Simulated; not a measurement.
# Magnetic state of CsEuBr3 from several starts

Aim: find out whether CsEuBr3 carries moments, and which collinear order costs least.

Main program and level: unnamed code; PBEsol with U = 6 eV on Eu f; plane-wave spin-polarised DFT, collinear, default PAW files, self-consistent single point.

## (1) The starting structure

The structure is orthorhombic, space group Pnma (No. 62). Conventional cell: a = 8.303 Å, b = 11.785 Å, c = 8.242 Å, α = 90.00°, β = 90.00°, γ = 90.00°. Nearest to Cs lie 10 Br at 3.66 to 4.53 Å. Eu has 6 Br at 2.98 to 2.99 Å nearest. Br has 2 Eu at 2.98 Å and 4 Cs at 3.74 to 4.53 Å nearest. Nearest to Br lie 2 Eu at 2.99 Å and 3 Cs at 3.66 to 4.13 Å. Farther neighbours and most contacts between anions are not listed.

## (2) Run 1 (ferro ++++)

A self-consistent run from these starting moments shows which magnetic state they lead to.

All moments start parallel, the simplest order.

The input, input.yaml:

```yaml
crystal:
  lattice:
    - [8.3027, 0.0, 0.0]
    - [0.0, 11.785, 0.0]
    - [0.0, 0.0, 8.242]
  atoms:
    - { symbol: Cs, position: [0.9664, 0.25, 0.9925] }
    - { symbol: Cs, position: [0.0336, 0.75, 0.0075] }
    - { symbol: Cs, position: [0.5336, 0.75, 0.4925] }
    - { symbol: Cs, position: [0.4664, 0.25, 0.5075] }
    - { symbol: Eu, position: [0.0, 0.0, 0.5], spin: 7.0 }
    - { symbol: Eu, position: [0.0, 0.5, 0.5], spin: 7.0 }
    - { symbol: Eu, position: [0.5, 0.0, 0.0], spin: 7.0 }
    - { symbol: Eu, position: [0.5, 0.5, 0.0], spin: 7.0 }
    - { symbol: Br, position: [0.5084, 0.25, 0.0557] }
    - { symbol: Br, position: [0.4916, 0.75, 0.9443] }
    - { symbol: Br, position: [0.9916, 0.75, 0.5557] }
    - { symbol: Br, position: [0.0084, 0.25, 0.4443] }
    - { symbol: Br, position: [0.2061, 0.02888, 0.7952] }
    - { symbol: Br, position: [0.7939, 0.52888, 0.2048] }
    - { symbol: Br, position: [0.2939, 0.97112, 0.2952] }
    - { symbol: Br, position: [0.7061, 0.47112, 0.7048] }
    - { symbol: Br, position: [0.7939, 0.97112, 0.2048] }
    - { symbol: Br, position: [0.2061, 0.47112, 0.7952] }
    - { symbol: Br, position: [0.7061, 0.02888, 0.7048] }
    - { symbol: Br, position: [0.2939, 0.52888, 0.2952] }
magnetization:
  spin_polarized: true
kpoints:
  mp_grid: { grid: [4, 2, 4] }
hamiltonian:
  xc: pbesol
  hubbard:
    sites: [{ species: Eu, l: f, u_eff: 6.0 }]
    projectors: ortho-atomic
scf:
  occupations: { method: fermi_dirac, width: 0.05 }
checkpoint:
  write: ground.run
  compress: false
  write_wavefunctions: false
  write_every: 100000
```

Run with:

```
dft run input.yaml --threads 32 --pin off --max-ram 92160MiB --backend cuda --events-out ev --progress --plain --runs-dir out --max-vram 78GiB
```

Numbers of over 12 decimals in the logs are rounded to 6 here.

Output:

```text
Engine: dft, aarch64-unknown-linux-gnu
Pseudopotentials: kind: paw
Pseudopotential: Cs, paw, valence charge 9, recommended cutoff 420 eV (normal), Cs.paw
Pseudopotential: Eu, paw, valence charge 17, recommended cutoff 420 eV (normal), Eu.paw
Pseudopotential: Br, paw, valence charge 7, recommended cutoff 420 eV (normal), Br.paw
Functional definition: PBEsol
  exchange = pbesol_x
  correlation = pbesol_c
concurrent solve slots: 18 of 32 are kept, ahead of what memory takes: no pass of the eigensolver takes more rounds on 18
[...]
Crystal: 20 atoms, lattice volume = 806.458 Å³
Basis set: ecut = 420 eV, 15727 PW (Γ)
Bands: 134, of which v1, the nominal top of the filled ones, is band 94 counted from 1 (93 counted from 0)
Symmetry: 8 space group operations
Space group: Pnma (ITA 62), of the structure as read, at distance tolerance 9.3e-5 Å
Magnetic group: BNS 62.441 (UNI 539), of the structure as read, at distance tolerance 9.3e-5 Å
k-points: 18 of 32
Non-local potential: Cs, projectors of the file, l = 0: 3, l = 1: 2, l = 2: 2, l = 3: 2
Non-local potential: Eu, projectors of the file, l = 0: 3, l = 1: 2, l = 2: 2, l = 3: 3
Non-local potential: Br, projectors of the file, l = 0: 2, l = 1: 2, l = 2: 2
PAW form: soft (Blöchl's): semilocal exchange-correlation on the pseudo side does not see the compensation charge
PAW frozen core: Cs, regenerated for the run's functional, and the local potential with it (the file was generated under x = pbe(κ = 0.804, μ = 0.219515), c = pbe(β = 0.066725))
PAW frozen core: Eu, regenerated for the run's functional, and the local potential with it (the file was generated under x = pbe(κ = 0.804, μ = 0.219515), c = pbe(β = 0.066725))
PAW frozen core: Br, regenerated for the run's functional, and the local potential with it (the file was generated under x = pbe(κ = 0.804, μ = 0.219515), c = pbe(β = 0.066725))
PAW one-centre angular grid: Cs, 194 points (default); XC on 64 Gauss nodes
PAW one-centre angular grid: Eu, 590 points (default); XC on 64 Gauss nodes
PAW one-centre angular grid: Br, 110 points (default); XC on 64 Gauss nodes
Initial density: superposition of atomic densities (chi_scale 0.1, normalization cell, long waves kept (reshape's long-wave potential 0.00 eV rms))
Initial wavefunctions: pseudopotential atomic-orbital guess
[...]
Functional: x = pbesol(κ = 0.804, μ = 0.123457), c = pbesol(β = 0.046)
SCF iter   1: F=—  HF=-89872.142923 eV  |F-HF|=—  |Δ(HF+E_count)|=         —  Δρ=3.95e-2 (↑3.95e-2 ↓1.92e-2)  dr2=2.03e1  dr2_m=3.07e0  M=27.989 μB ∫|m|=28.365 μB  β_m=0.30  ethr=3.10e-3  ⟨swp⟩=11.5  Hψ=29906  notcnv=0  defer=234
preconditioner: auto → Resta (q_TF=auto, 2.140 Å⁻¹)  ε∞=3.3  [insulator: Δε(μ)=3.602 eV  Ē_g=10.525 eV  σ=0.050 eV  W_gap=0.54  n_scr=124 (ndim 8)  ℏωp=15.9 eV  f_vac=0.003  D(μ)=0.25/eV (n_scr^D=0)  ε∞_Penn≈3.3]
spin=Collinear: Resta preconditioning applied to the charge; magnetization (m = ρ↑ − ρ↓) channel mixes plain (no charge-response kernel on spin).
SCF iter   2: F=—  HF=-89872.072899 eV  |F-HF|=—  |Δ(HF+E_count)|=   7.00e-2  Δρ=2.08e-2 (↑2.08e-2 ↓1.21e-2)  dr2=6.89e0  dr2_m=1.06e0  M=27.998 μB ∫|m|=28.344 μB  β_m=0.43  ethr=3.10e-3  ⟨swp⟩=4.9  Hψ=16513  notcnv=0
[...]
SCF iter   7: F=—  HF=-89876.963632 eV  |F-HF|=—  |Δ(HF+E_count)|=   4.26e-4  Δρ=1.87e-5 (↑1.87e-5 ↓1.74e-5)  dr2=1.79e-5  dr2_m=1.72e-7  M=28.000 μB ∫|m|=28.442 μB  β_m=0.92  ethr=7.20e-8  ⟨swp⟩=2.4  Hψ=8825  notcnv=0  defer=14
concurrent solve slots: 18 of 32 are kept, ahead of what memory takes: no pass of the eigensolver takes more rounds on 18
[...]
iter 1 solved again at ethr=9.35e-9 eV; its pass at ethr=5.32e-7 eV (dr2=1.76e-5 eV) is discarded
SCF iter   1: F=—  HF=-89876.963634 eV  |F-HF|=—  |Δ(HF+E_count)|=         —  Δρ=1.98e-5 (↑1.98e-5 ↓1.75e-5)  dr2=1.83e-5  dr2_m=3.06e-7  M=28.000 μB ∫|m|=28.442 μB  ethr=9.35e-9  ⟨swp⟩=5.9  Hψ=55587  notcnv=0
[...]
SCF 1 converged in 5 iterations: F = -89876.963656 eV  dr2 = 1.63e-8
[...]
SCF converged after 12 iterations (7 of them in the search for the orbital order of the open f shells)
[...]
k-point 1 ↑: bands = ["-35.6162", "-35.6161", "-35.6161", "-35.6160", "-17.2631", "-17.2617", "-17.2611", "-17.2599", "-14.6460", "-14.6456", "-14.6289", "-14.6283", "-14.6281", "-14.6280", "-14.5812", "-14.5805", "-14.5802", "-14.5800", "-14.5744", "-14.5739", "-10.5110", "-10.4394", "-10.4284", "-10.3429", "-10.3220", "-10.3210", "-10.2381", "-10.2340", "-10.2219", "-10.2145", "-10.2130", "-10.2092", "-4.1164", " [...]
  k-point 2 ↑: bands = ["-35.6161", "-35.6161", "-35.6161", "-35.6161", "-17.2621", "-17.2621", "-17.2607", "-17.2607", "-14.6457", "-14.6457", "-14.6060", "-14.6060", "-14.6055", "-14.6055", "-14.6035", "-14.6035", "-14.6033", "-14.6033", "-14.5746", "-14.5746", "-10.4600", "-10.4600", "-10.3405", "-10.3405", "-10.2999", "-10.2999", "-10.2714", "-10.2714", "-10.2666", "-10.2666", "-10.2118", "-10.2118", "-4.0992", " [...]
  k-point 17 ↓: bands = ["-32.4937", "-32.4937", "-32.4937", "-32.4937", "-17.2612", "-17.2612", "-17.2612", "-17.2612", "-12.5082", "-12.5082", "-12.5082", "-12.5082", "-12.4140", "-12.4140", "-12.4140", "-12.4140", "-12.2795", "-12.2795", "-12.2795", "-12.2795", "-10.4215", "-10.4215", "-10.4215", "-10.4215", "-10.2042", "-10.2042", "-10.2042", "-10.2042", "-10.0139", "-10.0139", "-10.0139", "-10.0139", "-4.0796",  [...]
Occupation matrices written to <dir>
```

It took 8.6 s on 1 × NVIDIA GB200 with 32 threads of Arm Neoverse V2, shared host; peak memory 1.8 GiB.

Site moment by atom:

```
atom  site moment (μB)
 Cs1              0.00
 Cs2              0.00
 Cs3              0.00
 Cs4              0.00
 Eu5              6.89
 Eu6              6.89
 Eu7              6.89
 Eu8              6.89
 Br9             -0.02
Br10             -0.02
Br11             -0.02
Br12             -0.02
Br13             -0.02
Br14             -0.02
Br15             -0.02
Br16             -0.02
Br17             -0.02
Br18             -0.02
Br19             -0.02
Br20             -0.02
```

The run ends ferromagnetic, with moments up to 6.89 μB.

## (3) Start 2: antiferro ++−−

Now an order with opposed moments, at the same cutoff and smearing.

input.yaml: that of step 2 with these lines changed.

```diff
@@ -12,4 +12,4 @@
     - { symbol: Eu, position: [0.0, 0.5, 0.5], spin: 7.0 }
-    - { symbol: Eu, position: [0.5, 0.0, 0.0], spin: 7.0 }
-    - { symbol: Eu, position: [0.5, 0.5, 0.0], spin: 7.0 }
+    - { symbol: Eu, position: [0.5, 0.0, 0.0], spin: -7.0 }
+    - { symbol: Eu, position: [0.5, 0.5, 0.0], spin: -7.0 }
     - { symbol: Br, position: [0.5084, 0.25, 0.0557] }
```

Output:

```text
[...]
Crystal: 20 atoms, lattice volume = 806.458 Å³
Basis set: ecut = 420 eV, 15727 PW (Γ)
Bands: 134, of which v1, the nominal top of the filled ones, is band 94 counted from 1 (93 counted from 0)
Symmetry: 4 space group operations
[...]
k-points: 20 of 32
[...]
Starting magnetic order: altermagnet, d-wave, planar spin-momentum locking; spin-degenerate planes through Γ normal to [0 0 1], [1 0 0] of the run's lattice
[...]
SCF iter   1: F=—  HF=-89872.150022 eV  |F-HF|=—  |Δ(HF+E_count)|=         —  Δρ=3.09e-2 (↑3.09e-2 ↓3.08e-2)  dr2=2.00e1  dr2_m=3.03e0  M=0.001 μB ∫|m|=28.245 μB  β_m=0.30  ethr=3.10e-3  ⟨swp⟩=10.8  Hψ=33073  notcnv=0  defer=261
[...]
SCF iter   2: F=—  HF=-89872.326199 eV  |F-HF|=—  |Δ(HF+E_count)|=   1.76e-1  Δρ=1.63e-2 (↑1.63e-2 ↓1.63e-2)  dr2=6.52e0  dr2_m=9.93e-1  M=0.000 μB ∫|m|=28.195 μB  β_m=0.42  ethr=3.10e-3  ⟨swp⟩=2.8  Hψ=11003  notcnv=0  defer=1
[...]
SCF iter   7: F=—  HF=-89876.964558 eV  |F-HF|=—  |Δ(HF+E_count)|=   6.92e-4  Δρ=6.19e-5 (↑6.19e-5 ↓3.70e-5)  dr2=5.89e-5  dr2_m=8.18e-6  M=-0.000 μB ∫|m|=28.430 μB  β_m=0.92  ethr=1.55e-7  ⟨swp⟩=2.2  Hψ=9137  notcnv=0  defer=1
[...]
SCF iter   1: F=—  HF=-89876.964560 eV  |F-HF|=—  |Δ(HF+E_count)|=         —  Δρ=6.41e-5 (↑6.41e-5 ↓3.91e-5)  dr2=6.16e-5  dr2_m=9.18e-6  M=0.000 μB ∫|m|=28.430 μB  ethr=3.13e-8  ⟨swp⟩=5.2  Hψ=65916  notcnv=0
[...]
SCF 1 converged in 6 iterations: F = -89876.964625 eV  dr2 = 2.52e-8
[...]
SCF converged after 13 iterations (7 of them in the search for the orbital order of the open f shells)
[...]
Occupation matrices written to <dir>
```

It took 7.3 s on 1 × NVIDIA GB200 with 32 threads; peak memory 1.9 GiB.

Site moment by atom:

```
atom  site moment (μB)
 Cs1              0.00
 Cs2              0.00
 Cs3              0.00
 Cs4              0.00
 Eu5              6.89
 Eu6              6.89
 Eu7             -6.89
 Eu8             -6.89
 Br9              0.02
Br10              0.02
Br11             -0.02
Br12             -0.02
Br13              0.00
Br14              0.00
Br15              0.00
Br16              0.00
Br17              0.00
Br18              0.00
Br19              0.00
Br20              0.00
```

The run ends antiferromagnetic, with moments up to 6.89 μB.

## (4) Run 3 (antiferro +−+−)

A self-consistent run from these starting moments shows which magnetic state they lead to.

input.yaml: that of step 3 with these lines changed.

```diff
@@ -11,4 +11,4 @@
     - { symbol: Eu, position: [0.0, 0.0, 0.5], spin: 7.0 }
-    - { symbol: Eu, position: [0.0, 0.5, 0.5], spin: 7.0 }
-    - { symbol: Eu, position: [0.5, 0.0, 0.0], spin: -7.0 }
+    - { symbol: Eu, position: [0.0, 0.5, 0.5], spin: -7.0 }
+    - { symbol: Eu, position: [0.5, 0.0, 0.0], spin: 7.0 }
     - { symbol: Eu, position: [0.5, 0.5, 0.0], spin: -7.0 }
```

Output:

```text
[...]
Crystal: 20 atoms, lattice volume = 806.458 Å³
Basis set: ecut = 420 eV, 15727 PW (Γ)
Bands: 134, of which v1, the nominal top of the filled ones, is band 94 counted from 1 (93 counted from 0)
Symmetry: 4 space group operations
[...]
k-points: 18 of 32
[...]
SCF iter   1: F=—  HF=-89876.964452 eV  |F-HF|=—  |Δ(HF+E_count)|=         —  Δρ=9.66e-5 (↑5.67e-5 ↓9.66e-5)  dr2=1.07e-4  dr2_m=1.85e-5  M=0.000 μB ∫|m|=28.439 μB  ethr=5.64e-8  ⟨swp⟩=5.2  Hψ=58216  notcnv=0  defer=1
[...]
SCF 1 converged in 6 iterations: F = -89876.964436 eV  dr2 = 1.93e-8
[...]
SCF converged after 13 iterations (7 of them in the search for the orbital order of the open f shells)
[...]
Occupation matrices written to <dir>
```

Wall time 6.8 s (1 × NVIDIA GB200 with 32 threads); peak memory 1.9 GiB.

Site moment by atom:

```
atom  site moment (μB)
 Cs1              0.00
 Cs2              0.00
 Cs3              0.00
 Cs4              0.00
 Eu5              6.89
 Eu6             -6.89
 Eu7              6.89
 Eu8             -6.89
 Br9              0.00
Br10              0.00
Br11              0.00
Br12              0.00
Br13             -0.02
Br14              0.02
Br15             -0.02
Br16              0.02
Br17             -0.02
Br18              0.02
Br19             -0.02
Br20              0.02
```

The run ends antiferromagnetic, with moments up to 6.89 μB.

(Continued in part 2 of 2.)

[Logs and program files are shortened in this print: banners, set-up blocks, solver, clock and traceback lines can be left out without a mark of their own.]

[Logs are printed without paths, hosts, clocks, repeated set-up lines and the standing remarks that a program may print on its own settings, such as how far it seeks lower states.]

[Hosts, paths, dates, database ids (printed as entryN), source tags and the programs' standing remarks are cut or masked in the printed files.]

[Where a cell is said to come from a database of computed structures, the database is the Materials Project.]
